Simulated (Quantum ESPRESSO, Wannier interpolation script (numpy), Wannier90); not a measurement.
# Pb: Hall response under strain, part 2 of 2

How sensitive is the Hall response of Pb to the lattice?

Quantum ESPRESSO and Wannier90; PBE, plane waves, spinors with spin–orbit coupling; Wannier interpolation.

So far. Step 7 (Self-consistent run, Quantum ESPRESSO): The run, held to time reversal, converged; its Fermi energy lies at 10.41 eV on this program's zero.

**10. The state with spin–orbit coupling, Quantum ESPRESSO**

Level of this step: PBE plane-wave DFT on spinors with spin-orbit coupling, PseudoDojo norm-conserving fully relativistic potentials (Quantum ESPRESSO).

The cell is changed (axial strain +0.040, counted from the unstrained cell), and the chain is run anew.

The cell differs from the one that the last finished run ended in (a 3.569 → 3.538 Å, b 3.569 → 3.538 Å, c 3.569 → 3.432 Å, α 60.0 → 61.0°, β 60.0 → 61.0°, γ 60.0 → 58.0°).

scf.in

```
&control
  calculation = 'scf', prefix = 'w', outdir = './tmp', pseudo_dir = './pseudo'
/
&system
  ibrav = 0, nat = 1, ntyp = 1
  ecutwfc = 48
  occupations = 'smearing', smearing = 'fd', degauss = 0.003675
  nbnd = 21
  noncolin = .true., lspinorb = .true.
/
&electrons
  conv_thr = 1e-09, mixing_beta = 0.4, mixing_mode = 'plain', electron_maxstep = 100
/
CELL_PARAMETERS angstrom
 0.00000000 2.42695678 2.57402080
 2.42695678 0.00000000 2.57402080
 2.42695678 2.42695678 0.00000000
ATOMIC_SPECIES
 Pb 1.0 Pb.upf
ATOMIC_POSITIONS crystal
 Pb 0.00000000 0.00000000 0.00000000
K_POINTS automatic
 7 7 7 0 0 0
```

Started as:

```console
> OMP_NUM_THREADS=1 mpirun -n 4 pw.x -nk 4 -in scf.in > scf.out
```

Output:

```text
[excerpt: banner, timings and solver notes left out]
[banner, memory and clock lines left out]
     bravais-lattice index     =            0
     lattice parameter (alat)  =       6.6854  a.u.
     unit-cell volume          =     204.6269 (a.u.)^3
     number of atoms/cell      =            1
     number of atomic types    =            1
     number of electrons       =        14.00
     number of Kohn-Sham states=           21
[...]
The total energy is F=E-TS. E is the sum of the following terms:
     one-electron contribution =     -29.85424980 Ry
     hartree contribution      =      25.20528282 Ry
     xc contribution           =     -39.76623555 Ry
     ewald contribution        =     -96.06003637 Ry
     convergence has been achieved in   6 iterations
     XML data file, charge density, pseudopotentials, collected wavefunctions
                                        0.00s GPU  (     324 calls)
                                        0.00s GPU  (     324 calls)
[key lines of the parts left out:]
!    total energy              =    -140.47551283 Ry
the Fermi energy is    11.3907 ev
```

Elapsed: 5.5 s, on 4 MPI ranks of Arm Neoverse V2, shared host; 22 s of CPU time.

Numbers from this step:

- Fermi energy: 11.39 eV

The run, held to time reversal, converged; its Fermi energy lies at 11.39 eV on this program's zero.

**11. Subspace and localisation**

Wannier90 is run for this member, with up to 200 localisation steps.

w.win

```
num_wann = 8
num_bands = 14
exclude_bands = 1-10
dis_win_max = 22.76
dis_froz_max = 12.78
dis_num_iter = 200
dis_conv_tol = 1e-7
dis_mix_ratio = 0.8
num_iter = 200
conv_tol = 1e-6
conv_window = 4
num_print_cycles = 50
guiding_centres = true
spinors = true
spn_formatted = true
write_u_matrices = true
begin projections
f=0.000000,0.000000,0.000000:s;p
end projections
begin unit_cell_cart
ang
 0.00000000 2.42695678 2.57402080
 2.42695678 0.00000000 2.57402080
 2.42695678 2.42695678 0.00000000
end unit_cell_cart
begin atoms_frac
Pb 0.00000000 0.00000000 0.00000000
end atoms_frac
mp_grid = 5 5 5
begin kpoints
 0.0000000000 0.0000000000 0.0000000000
 0.0000000000 0.0000000000 0.2000000000
 0.0000000000 0.0000000000 0.4000000000
 ... (the rest of the uniform mesh)
end kpoints
```

Started as:

```console
> OMP_NUM_THREADS=1 mpirun -n 4 wannier90.x w > wannier90.out
```

Output:

```text
[excerpt: banners, tables of k-points and intermediate centres left out]
                                    SYSTEM
                                    ------
                              Lattice Vectors (Ang)
                    a_1     0.000000   2.426957   2.574021
                    a_2     2.426957   0.000000   2.574021
                    a_3     2.426957   2.426957   0.000000
                   Unit Cell Volume:      30.32258  (Ang^3)
                        Reciprocal-Space Vectors (Ang^-1)
                    b_1    -1.294458   1.294458   1.220500
[...]
 All done: wannier90 exiting
```

This step gave:

```yaml
gauge_invariant_spread: 13.32 Å²
diagonal_spread: 0.008228 Å²
off_diagonal_spread: 3.459 Å²
total_spread: 16.79 Å²
```

Interpolated by postw90 (geninterp) along a path through the zone, the model misses the run's bands near the Fermi energy by 260 meV r.m.s. (506 meV at most).

**12. Berry-phase sums**

The same sums are made on Wannier90's model.

berry.in

```
seed = w
model = wannier90
reduce_mesh = true
fermi_energy = 11.39069
temperature = 100
threads = 4
electrons = 4
meshes = 35 35 35  75 75 75  110 110 110
outer_window = -0.48 22.76
frozen_window = -0.48 12.78
broadening = 0.2
```

Started as:

```console
> python berry.py berry.in
```

Output:

```text
Wannier interpolation of Berry-phase quantities

 bands 14, functions 8, k-points 125 (5 5 5), neighbours 10
 states in the outer window: 10 to 12; frozen: 2 to 6
 subspace: Omega_I = 13.3185 A^2 [...]; least singular value of the projections 5.87e-01; [...]; share on the trial orbitals 0.9802
 total spread 16.7860 A^2
   n      centre (A)                     spread (A^2)
   1   -0.3175   -0.3326   -0.4527     2.1406
   2    0.3346   -0.4462   -0.3201     2.1385
   3   -0.2066   -0.2132    0.5875     2.1083
   4    0.1043   -0.0794    0.6530     2.0859
   5    0.6460   -0.1129   -0.0701     2.0708
   6   -0.6383   -0.0682   -0.1525     2.0719
[...]
sums are averaged over 32 operations of the point group (16 with time reversal)
 Fermi level of the model for 4 electrons at 100 K: 11.2529 eV (-138 meV from the typed one)
 model ready after 1 s

 anomalous Hall conductivity at the Fermi level (S/cm)
   mesh            T = 0: yz          zx          xy    |  T: yz          zx          xy       seconds   points summed
   35   35   35          0.0         0.0         0.0  |         0.0         0.0         0.0       1.0     42875
   75   75   75          0.0         0.0         0.0  |         0.0         0.0         0.0       0.8     36000
  110  110  110          0.0         0.0         0.0  |         0.0         0.0         0.0       2.3    104250
 mesh 35 35 35: spin Hall z:xy x:yz y:zx     -70.6     -65.3     -16.2; orbital    1643.2    1698.8    1847.5; Nernst   0.000   0.000   0.000
 mesh 75 75 75: spin Hall z:xy x:yz y:zx      54.4     -48.8       8.0; orbital    1641.9    1708.3    1818.6; Nernst   0.000   0.000   0.000
 mesh 110 110 110: spin Hall z:xy x:yz y:zx      52.6     -70.9      -6.2; orbital    1645.9    1701.4    1825.5; Nernst   0.000   0.000   0.000
 largest part removed by the averaging on the shifted mesh 35 35 35 (noise of model and mesh): ahc 4, shc 99, ohc 44

 at the Fermi level, T = 100 K: states below 4.000, density of states 0.509 /eV a cell
[...]
plasma energies xx yy zz (eV):    9.196    9.196    9.314
[...]
spin Hall conductivity ((hbar/e) S/cm); rows current, columns field
   x         0.0        0.0        0.0
             0.0        0.0      -70.9
             0.0        6.2        0.0
   y         0.0        0.0       70.9
             0.0        0.0        0.0
            -6.2        0.0        0.0
   z         0.0       52.6        0.0
           -52.6        0.0        0.0
             0.0        0.0        0.0
 orbital (atom-centred) Hall conductivity ((hbar/e) S/cm); rows current, columns field
   x         0.0        0.0        0.0
             0.0        0.0     1701.4
             0.0    -1825.5        0.0
   y         0.0        0.0    -1701.4
             0.0        0.0        0.0
          1825.5        0.0        0.0
   z         0.0     1645.9        0.0
         -1645.9        0.0        0.0
             0.0        0.0        0.0
[...]
done after 5 s
```

Run time: 5.2 s. Hardware: 4 threads; peak memory 0.09 GiB; 18 s of CPU time.

The model misses the run's bands near the Fermi energy by more than 50 meV r.m.s. or 400 meV, so its sums are not taken as properties.

Numbers from this step:

```yaml
least_singular_value_of_the_projections: 0.5874
miss_along_the_path_near_the_fermi_energy_r_m_s: 0.2595 eV
miss_along_the_path_near_the_fermi_energy_largest: 0.5064 eV
```

**13. What came out**

```json
{
 "comparison": "none obtained"
}
```

In words: Fewer than two runs gave values that stand (unstrained: the model missed its limits, volume strain +0.060: the model missed its limits and axial strain +0.040: the model missed its limits), so the series gives no comparison.

[Logs and program files are shortened in this print: banners, set-up blocks, solver, clock and traceback lines can be left out without a mark of their own.]

[Logs are printed without paths, hosts, clocks, repeated set-up lines and the standing remarks that a program may print on its own settings, such as how far it seeks lower states.]

[Hosts, paths, dates, database ids (printed as entryN), source tags and the programs' standing remarks are cut or masked in the printed files.]

[Where a cell is said to come from a database of computed structures, the database is the Materials Project.]

[Lattice constants of own cells that a recipe calls measured were typed without a cited source.]

[This study's Quantum ESPRESSO runs used version 7.5.]
